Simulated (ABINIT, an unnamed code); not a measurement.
# GeS2 (P4_2/nmc): one GW calculation in two programs, part 2 of 2

Wanted: a cross-check of GW on GeS2 (P4_2/nmc) between programs and kinds of potentials.

ABINIT 10.8.3 and the unnamed code; LDA and many-body steps on it, plane waves. Known limits of the many-body steps: not at the basis limit; no spin-orbit coupling; coarse k mesh.

So far. Step 4 (ABINIT, norm-conserving, Godby-Needs plasmon pole): The gap on the mesh goes from 0.90 eV to 2.51 eV, a correction of +1.61 eV. Step 5 (unnamed code, norm-conserving, Godby-Needs plasmon pole): Against G0W0 in ABINIT (4×4×1 mesh, 136 bands, screening to 141.5 eV, Godby-Needs plasmon pole), the gap moves by +0.027 eV.

**6. The unnamed code, PAW, contour deformation**

This step: G0W0 on LDA, plane waves, PAW.

input.yaml

```yaml
crystal:
  lattice:
    - [3.48734955, 0.0, 0.0]
    - [0.0, 3.48734955, 0.0]
    - [0.0, 0.0, 11.38042621]
  atoms:
    - { symbol: Ge, position: [0.0, 0.0, 0.5] }
    - { symbol: Ge, position: [0.5, 0.5, 0.0] }
    - { symbol: S, position: [0.0, 0.5, 0.87654366] }
    - { symbol: S, position: [0.0, 0.5, 0.37654366] }
    - { symbol: S, position: [0.5, 0.0, 0.62345634] }
    - { symbol: S, position: [0.5, 0.0, 0.12345634] }
kpoints:
  mp_grid: { grid: [4, 4, 1] }
hamiltonian:
  xc: lda
scf:
  occupations: { method: fixed }
gw:
  n_empty_bands: 102
  ecut_chi: 141.5
  qp_bands: [v2, c2]
  qp_kpoints: [[0.5, 0.0, 0.0], [0.0, 0.0, 0.0]]
  screening: { model: contour_deformation }
```

On the command line:

```sh
$ dft run input.yaml --threads 4 --pin off --max-ram 14745MiB --backend cpu --events-out ev --progress --plain --runs-dir out
```

Numbers of over 12 decimals in the logs are rounded to 6 here.

Output:

```text
[...]
Crystal: 6 atoms, lattice volume = 138.404 Å³
Basis set: ecut = 420 eV, 2667 PW (Γ)
Bands: 32, of which v1, the nominal top of the filled ones, is band 26 counted from 1 (25 counted from 0)
Symmetry: 16 space group operations
[...]
k-points: 6 of 16
[...]
SCF iter   1: F=—  HF=-11911.003348 eV  |F-HF|=—  |Δ(HF+E_count)|=         —  Δρ=5.72e-3  dr2=4.88e-2  ethr=1.77e-3  ⟨swp⟩=5.0  Hψ=723  notcnv=0  defer=22
[...]
SCF iter   7: F=-11910.986648 eV  HF=-11910.986648 eV  |F-HF|=2.67e-9  |Δ(HF+E_count)|=   1.39e-7  Δρ=1.84e-6  dr2=6.83e-9  ethr=1.92e-10  ⟨swp⟩=7.3  Hψ=626  notcnv=0
SCF 1 converged in 7 iterations: F = -11910.986648 eV  dr2 = 6.83e-9
[...]
NSCF: frozen V_eff on 6 k-points
G₀W₀ screening: q 1/6
[... further progress lines ...]
[...]
SCF converged after 7 iterations
Free energy (F): -11910.986648 eV
[...]
Internal energy: -11910.986648 eV  (E = F + TS)
E sigma→0 (E₀):  -11910.986648 eV
Fermi energy:    4.986291 eV
[...]
--- Band table (eV; the first three rows and the last of 6) ---
  k-point 0: bands = [... 22 lower, 4.4126, 4.4126, 4.7347, 4.7347, 5.8744, 6.6562, 6.8736, 6.9286, ... 2 higher]
  k-point 1: bands = [... 22 lower, 3.5167, 3.6146, 4.6456, 4.8856, 6.5356, 6.7912, 8.9352, 9.1006, ... 2 higher]
  k-point 2: bands = [... 22 lower, 3.2118, 3.2118, 4.9863, 4.9863, 6.4581, 6.4581, 9.2210, 9.2210, ... 2 higher]
  k-point 5: bands = [... 22 lower, 1.9724, 1.9724, 3.1738, 3.1738, 6.8213, 6.8213, 7.5114, 7.5114, ... 2 higher]
--- G₀W₀: contour deformation, 6 samples at zero and on the imaginary axis and 1 off it, 16 q-points, 102 empty bands' worth ---
[...]
`?` marks the rows in doubt; gw_qp.tsv's column doubts and the gw_qp event give each row's grounds
[...]
0    25      4.7347   -18.7163     2.6260   -15.8556  0.7317     4.4982     4.5001  root
     0    26      4.7347   -18.7163     2.6260   -15.8556  0.7317     4.4982     4.5001  root
     0    27      5.8744   -10.4665    -3.4812   -15.2372  0.7623     7.0817     7.1638  root
     0    28      6.6562    -7.7638    -3.8546   -12.5532  0.7759     7.6570     7.5910  root ?
     2    25      4.9863   -18.8480     2.7908   -15.7828  0.7308     4.7093     4.7119  root
     2    26      4.9863   -18.8480     2.7908   -15.7828  0.7308     4.7093     4.7119  root
     2    27      6.4581   -10.3729    -3.5514   -15.2220  0.7596     7.6780     7.7557  root
     2    28      6.4581   -10.3729    -3.5514   -15.2220  0.7596     7.6780     7.7557  root
```

The job ended after 8.5 s (4 threads of Arm Neoverse V2, shared host; peak memory 0.52 GiB).

Numbers from this step:

* G0W0 gap on the points computed: 2.452 eV
* starting gap on the mesh: 0.8881 eV
* Z at the valence top: 0.7308
* Z at the conduction bottom: 0.7623
* k of the valence top: 0, -0.5, 0
* k of the conduction bottom: 0, 0, 0
* gap by the linearised equation: 2.372 eV

Against G0W0 in ABINIT (4×4×1 mesh, 136 bands, screening to 141.5 eV, Godby-Needs plasmon pole), the gap moves by −0.057 eV.

**7. The unnamed code, norm-conserving, contour deformation**

This step: G0W0 on LDA, plane waves, norm-conserving pseudopotentials.

Edit input.yaml of step 6 so:

```diff
@@ -16,2 +16,3 @@
   xc: lda
+  pseudopotentials: { kind: nc, accuracy: stringent }
 scf:
@@ -24 +25,4 @@
   screening: { model: contour_deformation }
+  pair_densities: pseudo
+basis:
+  ecutwfc: 1523.84
```

Output:

```text
[...]
Crystal: 6 atoms, lattice volume = 138.404 Å³
Basis set: ecut = 1523.84 eV, 18657 PW (Γ)
Bands: 41, of which v1, the nominal top of the filled ones, is band 34 counted from 1 (33 counted from 0)
Symmetry: 16 space group operations
[...]
k-points: 6 of 16
[...]
0    36      7.2511    -6.8320    -3.8368   -11.5720  0.7757     8.2092     8.1543  root ?
     2    33      5.5819   -16.7062     2.8543   -13.2454  0.7292     4.9593     4.9754  root
     2    34      5.5819   -16.7062     2.8543   -13.2454  0.7292     4.9593     4.9754  root
     2    35      7.0518    -8.6774    -3.6448   -13.2519  0.7586     8.0426     7.9815  root ?
     2    36      7.0518    -8.6774    -3.6448   -13.2519  0.7586     8.0426     7.9815  root ?
[key lines of the parts left out:]
SCF converged after 9 iterations
Free energy (F): -16413.678255 eV
Fermi energy:    5.581909 eV
```

The job ended after 31 s (4 threads; peak memory 1.6 GiB).

This step gave:

```yaml
g0w0_gap_on_the_points_computed: 2.418 eV
starting_gap_on_the_mesh: 0.8880 eV
k_of_the_valence_top: 0, -0.5, 0
k_of_the_conduction_bottom: 0, 0, 0
gap_by_the_linearised_equation: 2.491 eV
```

Against G0W0 in the unnamed code (4×4×1 mesh, 128 bands, screening to 141.5 eV, contour deformation), the gap moves by −0.034 eV.

**8. The runs together**

Times are wall times on the hardware named with each run, good to a factor of about two. A run's time includes the screening step that it read.

| run | mesh | bands | screening cutoff (eV) | DFT gap (eV) | gap on the mesh (eV) | direct (eV) | ε∞ used | time |
| --- | --- | --- | --- | --- | --- | --- | --- | --- |
| ABINIT, norm-conserving, Godby-Needs plasmon pole | 4×4×1 | 136 | 141.5 | 0.897 | 2.509 | 2.716 | 8.51 | - |
| unnamed code, norm-conserving, Godby-Needs plasmon pole | 4×4×1 | 136 | 141.5 | 0.888 | 2.536 | - | 7.71 | 24 s |
| unnamed code, PAW, contour deformation | 4×4×1 | 128 | 141.5 | 0.888 | 2.452 | - | 7.74 | 8.5 s |
| unnamed code, norm-conserving, contour deformation | 4×4×1 | 136 | 141.5 | 0.888 | 2.418 | - | 7.71 | 31 s |

**9. What came out**

| Quantity | Value |
| --- | --- |
| ABINIT, norm-conserving, Godby-Needs plasmon pole | 2.509 eV |
| unnamed code, norm-conserving, Godby-Needs plasmon pole | 2.536 eV |
| unnamed code, PAW, contour deformation | 2.452 eV |
| unnamed code, norm-conserving, contour deformation | 2.418 eV |
| known limits | not at the basis limit; no spin-orbit coupling; coarse k mesh |

unnamed code, norm-conserving, Godby-Needs plasmon pole lies +0.027 eV from ABINIT, norm-conserving, Godby-Needs plasmon pole; the starts differ by −0.009 eV and the shifts by +0.035 eV. The unnamed code solves the quasiparticle equation for its root while ABINIT linearises it; linearised, the unnamed code gives 2.545 eV, +0.036 eV from ABINIT. The unnamed code, PAW, contour deformation lies −0.057 eV from ABINIT, norm-conserving, Godby-Needs plasmon pole; the starts differ by −0.009 eV and the shifts by −0.049 eV. The unnamed code solves the quasiparticle equation for its root while ABINIT linearises it; linearised, the unnamed code gives 2.372 eV, −0.137 eV from ABINIT. The unnamed code, norm-conserving, contour deformation lies −0.091 eV from ABINIT, norm-conserving, Godby-Needs plasmon pole; the starts differ by −0.009 eV and the shifts by −0.083 eV. The unnamed code solves the quasiparticle equation for its root while ABINIT linearises it; linearised, the unnamed code gives 2.492 eV, −0.017 eV from ABINIT. Rows with PAW differ in potentials and in the treatment of core-valence exchange; only pairs with norm-conserving files and the same frequency model test the programs themselves. The unnamed code builds its density on the GW mesh itself and its time holds the whole chain; ABINIT read a density from a denser mesh. Bands and cutoff are finite, so the gap is not at the basis limit. The miss can reach some tenths of an eV and take either sign; the mesh is an error of its own. In the G0W0 runs levels were corrected at 2 k points alone, so a gap called «on the mesh» is the least over those, and an edge elsewhere would be missed. The 4×4×1 mesh is coarse for this cell (its supercell is 11 Å along the shortest edge). The RPA ε∞ on it, from the LDA start, is 5.29 and 8.92; such meshes misread the long-range screening, most where the gap is narrow. The many-body steps are scalar-relativistic: spin-orbit coupling is not in them. The program marks a band-edge row as in doubt, so the gap is less sure than its digits.

[Paths, hosts, dates, memory and timing lines, banners, echoed tables and standing remarks are left out of the program output.]

[Logs are printed without paths, hosts, clocks, repeated set-up lines and the standing remarks that a program may print on its own settings, such as how far it seeks lower states.]

[Runs of the session that timed out or met a known fault of the program may be left out.]

[Hosts, paths, dates, database ids (printed as entryN), source tags and the programs' standing remarks are cut or masked in the printed files.]

[G0W0 gaps are taken among the corrected bands and points alone; a level outside them can change the order at an edge.]

[Where the unnamed code stands beside ABINIT at settings called matched, ABINIT's density can come from a denser mesh and the files from another edition; pairs whose starting gaps differed by over 0.03 eV were left out, so agreement reads better than it is.]
